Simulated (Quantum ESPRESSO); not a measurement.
Computed results, one entry a study.

CuS2 (Villamaninite): which magnetic order is lowest. The structure is cubic, space group Pa-3 (No. 205). Conventional cell: a = 5.789 Å, b = 5.789 Å, c = 5.789 Å, α = 90.00°, β = 90.00°, γ = 90.00°. Cu has 6 S at 2.45 Å nearest. S has 1 S at 2.03 Å and 3 Cu at 2.45 Å nearest. Farther neighbours and most contacts between anions are not listed. The calculation used PBEsol with U = 6 eV on Cu d (ortho-atomic projectors); plane waves with GBRV 1.5 PBEsol potentials, no spin-orbit coupling (and 1 further level or step) in Quantum ESPRESSO 7.5, with GBRV 1.5 PBEsol, potential files S: s_pbesol_v1.4.uspp.F.UPF, Cu: cu_pbesol_v1.2.uspp.F.UPF, cutoff 544.23 eV, 4×4×4 k-mesh, 81 bands, fermi-dirac occupations, smearing width 0.05 eV, collinear spin, SCF threshold 2.40e-8, Hubbard form dudarev, Hubbard projectors ortho-atomic, mesh matched on, starting moments 1 1 1 1 0 0 0 0 0 0 0 0 μB in one of its runs. The lowest state found is non-magnetic (from ferro ++++, antiferro ++-- and ferri +++-). The largest site moment is 0 μB. It took 3 runs, 7.4 min in all on 4 MPI ranks of Intel Xeon Platinum 8488C (Sapphire Rapids), shared host (the runs of this entry). The lowest state carries no moment, and no start kept one. Only these 3 starts were compared; other wavevectors, canted and longer-period orders were not.

```xyz
12
Lattice="5.7891 0.0000 0.0000 0.0000 5.7891 0.0000 0.0000 0.0000 5.7891" Properties=species:S:1:pos:R:3 pbc="T T T"
Cu    0.0000    0.0000    0.0000
Cu    2.8946    0.0000    2.8946
Cu    2.8946    2.8946    0.0000
Cu    0.0000    2.8946    2.8946
S     2.3086    2.3086    2.3086
S     0.5860    3.4805    5.2031
S     5.2031    0.5860    3.4805
S     3.4805    5.2031    0.5860
S     3.4805    3.4805    3.4805
S     5.2031    2.3086    0.5860
S     0.5860    5.2031    2.3086
S     2.3086    0.5860    5.2031
```

[Logs and program files are shortened in this print: banners, set-up blocks, solver, clock and traceback lines can be left out without a mark of their own.]

[Logs are printed without paths, hosts, clocks, repeated set-up lines and the standing remarks that a program may print on its own settings, such as how far it seeks lower states.]

[Hosts, paths, dates, database ids (printed as entryN), source tags and the programs' standing remarks are cut or masked in the printed files.]

[Where a cell is said to come from a database of computed structures, the database is the Materials Project.]
